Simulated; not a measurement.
# The substitutional impurity Tl_Al in Al2O3 (R-3c) at charge +1, part 2 of 2

One charge state (+1) of a substitutional impurity in Al2O3 (R-3c), run in a cell of 80 host atoms with 1 Al taken out and 1 Tl put in.

Plane-wave PAW DFT, PBEsol; relaxation and single points of a defect supercell at fixed charge in a uniform background.

So far: The starting structure; Relaxation, PBEsol.

## Step 3: Single point on the relaxed structure

Level of this step: plane-wave PAW DFT, PBEsol; single point of a charged defect supercell on the structure relaxed with PBEsol; PAW set soft_1.

Defect states can disperse in a cell of this size, so the energy is taken again at a 2×2×2 shifted mesh, on the relaxed structure. This run also reports how far each state near the gap is spread, and the spin density at the nuclei.

The sampling is now a 2×2×2 shifted mesh.

qp1_M1.point/input.yaml

```yaml
crystal:
  checkpoint: "../qp1_M1.relax.run"
  host: checkpoint
total_charge: 1
basis:
  ecutwfc: 420
  xc_grid: 2
hamiltonian:
  xc: pbesol
  pseudopotentials: { kind: paw, paw: { folder: soft_1 }, xc_functional: pbe }
kpoints:
  mp_grid: { grid: [2, 2, 2], shift: [0.5, 0.5, 0.5] }
magnetization:
  spin_polarized: true
  initial_magnetization: 1
  spin_locking: { lock_magnetization: hard }
scf:
  occupations: { method: fermi_dirac, width: 0.01 }
  max_iter: 100
output:
  forces: true
  eigenvalues: true
  charged_corrections:
    epsilon: [3.29, 3.29, 3.26]
    static_epsilon: [9.66, 9.66, 11.75]
    defect_position: [0.426023, 0.426023, 0.426023]
  eigenstates: { localisation: true }
  populations: true
  efg: {}
checkpoint:
  read: "../qp1_M1.relax.run"
  write: "../qp1_M1.point.run"
  compress: false
  write_wavefunctions: false
  write_every: 100000
```

Run with:

```
> dft run input.yaml --threads 4 --pin off --max-ram 7536MiB --backend cpu --events-out ev --progress --plain --runs-dir out
```

Numbers of over 12 decimals in the logs are rounded to 6 here.

The log of the run:

```text
[...]
crystal.checkpoint: the structure is that of <dir>, a `relax` run, at its step 6: its result, under pbesol at a charge of 1 e; 80 atoms read, 0 with a starting moment; crystal.structure_sha256 for this input is
Tl: output.efg is read without spin–orbit coupling, which moves field gradients at and beside such atoms by some per cent and up to a factor of two; PAW files take it under magnetization.noncollinear and magnetization.spin_orbit
[...]
Crystal: 80 atoms, lattice volume = 684.717 Å³
Basis set: ecut = 420 eV, 13355 PW (Γ), exchange–correlation on 144×144×144 points (8 copies of the dense FFT grid, shifted against one another)
Bands: 277, of which v1, the nominal top of the filled ones, is band 197 counted from 1 (196 counted from 0)
Symmetry: 1 space group operations
[...]
k-points: 4 of 8 (time reversal used)
[...]
Stability of the state it starts from, as read at its close in the collinear treatment: not read negative (Ritz values of 1 − χ₀K, real part plus size of imaginary part, from 1.0 to 1.2, by its mixing steps under no symmetry); [...]
Starting moments: Σ|m| = 1 μB on 80 of 80 sites; this step starts from the density that it was given
[...]
iter 1 solved again at ethr=1.45e-6 eV; its pass at ethr=3.10e-3 eV (dr2=5.69e-3 eV) is discarded
[...]
SCF iter  11: F=-54604.299166 eV  HF=-54604.299166 eV  |F-HF|=4.44e-10  |Δ(HF+E_count)|=   1.64e-9  Δρ=2.47e-7 (↑1.48e-7 ↓2.47e-7)  dr2=8.64e-10  dr2_m=5.05e-11  M=1.000 μB ∫|m|=1.091 μB  ethr=2.06e-12  ⟨swp⟩=2.0  Hψ=3820  notcnv=0
SCF 1 converged in 11 iterations: F = -54604.299166 eV  dr2 = 8.64e-10
[...]
SCF converged after 11 iterations
[...]
Magnetization: 1.0000 μB (197.0000 up, 196.0000 down)
Absolute magnetization: 1.0924 μB (∫|ρ↑−ρ↓|, with the PAW one-centre terms)
[...]
Per-site moments (μB) at R_I (Å): [(-0.000624673, 0.765245), (0.050638, 0.847176), (-9.231930759574576e-5, 0.767146), [... 77 left out ...]
Free energy (F): -54604.299166 eV
[...]
Internal energy: -54604.295923 eV  (E = F + TS)
E sigma→0 (E₀):  -54604.297545 eV
Entropy (-TS):   -0.003242 eV (-0.041 meV/atom)
Fermi energy:    8.050162 (↑ 10.134820, ↓ 8.050162) eV
[...]
--- Forces (eV/Å), atoms counted from 1 ---
  atom   1  Al     0.00483961    -0.00217849    -0.00507326
  atom   2  Tl     0.00005296     0.00044249     0.01151802
  [... 15 atoms left out ...]
  atom  18  O      0.02044689    -0.00357999     0.00792528
  [... 1 atom left out ...]
  atom  20  O     -0.05123321    -0.03994762    -0.00729322
  [... 4 atoms left out ...]
  atom  25  O     -0.01371709    -0.01800582     0.00812635
  atom  26  O     -0.00774456     0.06155127    -0.00803252
  [... 6 atoms left out ...]
  atom  33  Al     0.04033923     0.01496543     0.02392184
  [... 13 atoms left out ...]
  atom  47  O     -0.00731774     0.02060545     0.00626235
  [... 1 atom left out ...]
  atom  49  O      0.06076398    -0.02656676    -0.00907885
  [... 13 atoms left out ...]
  atom  63  Al    -0.00530570    -0.04400679     0.02365633
  [... 17 atoms left out ...]
  max |Σ_I F_I| component: 1.43e-5 eV/Å
--- PAW observables at the nuclei: V_zz in 10²¹ V/m², potentials from the cell's mean, atoms counted from 1 ---
  atom   1  Al V_zz =    +1.040524   η = 0.0016   by run symmetry: allowed
            electrostatic potential = -1231.978435 V   contact ρ = 10081.697733 e/Å³   contact ρ_s (e/Å³): all electrons -0.033461, valence -0.033843
  atom   2  Tl V_zz =   +19.861810   η = 0.0076   by run symmetry: allowed
[...]
atom  18  O  V_zz =    -3.660122   η = 0.7187   by run symmetry: allowed
[...]
atom  20  O  V_zz =    +6.118366   η = 0.7588   by run symmetry: allowed
[...]
atom  25  O  V_zz =    -3.627746   η = 0.7046   by run symmetry: allowed
[...]
atom  26  O  V_zz =    +6.141484   η = 0.7562   by run symmetry: allowed
[...]
atom  33  Al V_zz =    -0.762928   η = 0.2713   by run symmetry: allowed
[...]
atom  47  O  V_zz =    -3.633843   η = 0.7149   by run symmetry: allowed
[...]
atom  49  O  V_zz =    +6.083256   η = 0.7638   by run symmetry: allowed
[...]
atom  63  Al V_zz =    -0.761515   η = 0.2757   by run symmetry: allowed
[...]
F Makov-Payne    = n/a  (the rows are of the electrons' constant alone; dft place-levels tells what screens the charge)
[...]
--- Band table (eV; the first three rows and the last of 8) ---
[...]
[... further k-points left out ...]
--- Löwdin populations: 80 sites ---
  site symbol       q [e]    m [muB]
     0     Al      1.7415    -0.0040
     1     Tl     11.8896     0.0225
  [... 15 atoms left out ...]
    17      O      6.7013     0.1135
  [... 1 atom left out ...]
    19      O      6.6856     0.0871
  [... 4 atoms left out ...]
    24      O      6.7027     0.1105
    25      O      6.6852     0.0880
  [... 6 atoms left out ...]
    32     Al      1.7350    -0.0034
  [... 13 atoms left out ...]
    46      O      6.7021     0.1119
  [... 1 atom left out ...]
    48      O      6.6862     0.0857
  [... 13 atoms left out ...]
    62     Al      1.7350    -0.0034
  [... 17 atoms left out ...]
  spilling = 0.007584 (of n_electrons = 393.000000)
```

Wall time 2.7 min (4 threads of Arm Neoverse V1, shared host); peak memory 4.1 GiB.

Under PBEsol at a 2×2×2 shifted mesh the largest force component on this structure is 0.09 eV/Å.

From eigenstates.tsv, first k-point; energies on the run's zero. The participation number counts the atoms that a state is spread over, of 80; bands count from 0.

| spin | band | energy (eV) | occupation | participation | largest share on | share |
| --- | --- | --- | --- | --- | --- | --- |
| down | 190 | 7.575 | 1.00 | 37.3 | O35 | 0.05 |
| down | 191 | 7.579 | 1.00 | 46.6 | O6 | 0.04 |
| down | 192 | 7.615 | 1.00 | 45.5 | O79 | 0.04 |
| down | 193 | 7.740 | 1.00 | 42.5 | O40 | 0.05 |
| down | 194 | 7.764 | 1.00 | 48.5 | O15 | 0.03 |
| down | 195 | 8.036 | 0.81 | 17.7 | O25 | 0.09 |
| down | 196 | 8.107 | 0.00 | 17.4 | O18 | 0.10 |
| down | 197 | 12.464 | 0.00 | 6.7 | Tl2 | 0.32 |
| down | 198 | 14.510 | 0.00 | 74.5 | Tl2 | 0.04 |
| down | 199 | 15.677 | 0.00 | 67.3 | Tl2 | 0.04 |
| down | 200 | 16.510 | 0.00 | 40.1 | Tl2 | 0.10 |
| up | 191 | 7.555 | 1.00 | 36.0 | O39 | 0.05 |
| up | 192 | 7.581 | 1.00 | 35.3 | O35 | 0.07 |
| up | 193 | 7.686 | 1.00 | 38.9 | O40 | 0.05 |
| up | 194 | 7.731 | 1.00 | 45.4 | O59 | 0.03 |
| up | 195 | 7.867 | 1.00 | 27.2 | O26 | 0.06 |
| up | 196 | 7.924 | 1.00 | 21.4 | O25 | 0.08 |
| up | 197 | 12.344 | 0.00 | 6.4 | Tl2 | 0.33 |
| up | 198 | 14.491 | 0.00 | 75.2 | Tl2 | 0.03 |
| up | 199 | 15.661 | 0.00 | 66.4 | Tl2 | 0.04 |
| up | 200 | 16.487 | 0.00 | 39.4 | Tl2 | 0.10 |
| up | 201 | 16.608 | 0.00 | 31.0 | Tl2 | 0.09 |

Valence electrons by atom (Löwdin), nearest atoms first, with the excess over far atoms of the same element, which can also hold differences between inequivalent host sites (the log counts sites from 0):

| atom | distance from the centre (Å) | electrons | excess |
| --- | --- | --- | --- |
| Tl2 | 0.21 | 11.890 | - |
| O25 | 2.10 | 6.703 | -0.064 |
| O47 | 2.11 | 6.702 | -0.065 |
| O18 | 2.11 | 6.701 | -0.065 |
| O26 | 2.13 | 6.685 | -0.081 |
| O20 | 2.13 | 6.686 | -0.081 |
| O49 | 2.14 | 6.686 | -0.081 |
| Al1 | 2.68 | 1.741 | 0.007 |

The largest moments in the atoms' spheres: O18 0.09, O47 0.09, O25 0.09, O26 0.07, O20 0.07, O49 0.07 μB.

Contact couplings A = (2/3) μ0 ge μB gN μN ρs / (2S h), for each element's most abundant magnetic isotope:

| atom | isotope | distance from the centre (Å) | contact spin density (e/Å³) | A (MHz) |
| --- | --- | --- | --- | --- |
| Tl2 | 205Tl | 0.21 | -7.04 | -2735.3 |
| Al71 | 27Al | 5.76 | -0.0439 | -7.6 |
| Al63 | 27Al | 2.88 | -0.0338 | -5.8 |
| Al53 | 27Al | 2.89 | -0.0337 | -5.8 |
| Al1 | 27Al | 2.68 | -0.0335 | -5.8 |
| Al33 | 27Al | 2.88 | -0.0335 | -5.8 |
| O18 | 17O | 2.11 | 0.0624 | -5.6 |
| O47 | 17O | 2.11 | 0.0612 | -5.5 |
| O25 | 17O | 2.10 | 0.0600 | -5.4 |
| Al14 | 27Al | 3.54 | -0.0259 | -4.5 |

From the caveats of place-levels on the PBEsol run of this state at a 2×2×2 shifted mesh, each cut to its opening words:

- charge +1 (1 μB): it parts from the run at its places by a charge that spreads by about 1.9 Å along one vector (1.4 Å or more is wide), by its potential at epsilon [3.29, 3.29, [...]
- charge +1 (1 μB): its alignment with the host at atomic sites is doubtful: the mean over the far sites moves by -0.0596 eV from their farther parts to their nearer, more than [...]
- charge +1 (1 μB): its displacements don't fall off away from the defect: farther atoms stand 0.013 Å off the host's places

## Step 4: Outcome

```
charge                                                                 : +1
total moment                                                           : 1.00 μB, locked in the input
energy gained in the first finished relaxation of this state as set up : 6.77 eV, from the randomly displaced start
largest displacement from the ideal sites                              : 0.28 Å
neighbours of Tl2                                                      : O 2.05, O 2.05, O 2.05, O 2.26, O 2.26, O 2.26 Å
correction by place-levels, image charge and alignment (PBEsol)        : 0.52 eV
move of Tl2 off its site                                               : 0.21 Å
states at the filling edge                                             : filled in part
largest moment in an atom's sphere                                     : 0.09 μB on O18; 2 others come within a tenth of that
```

**Reading.** At charge +1 the cell relaxes by 6.77 eV from its start (a figure that depends in part on that start) in its first finished relaxation; after the last one (PBEsol) atoms stand up to 0.28 Å from the ideal sites. place-levels (PBEsol) holds charge +1 at 1 μB (lowest) and 3 μB (3.79 eV over the lowest), and puts (+1/0) at 0.09 eV above the valence top, with a gap of 6.04 eV. The energy fell by 6.771 eV from the randomly displaced start; against the sites as typed, O49 ends farthest off, by 0.28 Å, once the mean shift is taken out. Against a neutral run at the same places, place-levels reads the difference in charge as wide (1.91 Å where it is widest against the cell, wide from 1.36 Å); the carrier so read can be that of either run. Under PBEsol at a 2×2×2 shifted mesh, some levels at the filling edge are filled in part, under a smearing of 0.01 eV. What this leaves open: PBEsol makes the gap too small and tends to spread out bound carriers; spin–orbit coupling, which can matter with heavy atoms, is left out.

[Logs are printed without paths, hosts, clocks, repeated set-up lines and the standing remarks that a program may print on its own settings, such as how far it seeks lower states.]

[Hosts, paths, dates, database ids (printed as entryN), source tags and the programs' standing remarks are cut or masked in the printed files.]

[A defect's name tells the site on which it was built; relaxed atoms can leave that site.]

[For some hosts the program warned that the k-mesh of the response run may be too coarse for force constants and the static dielectric constant; such warnings are not shown here.]
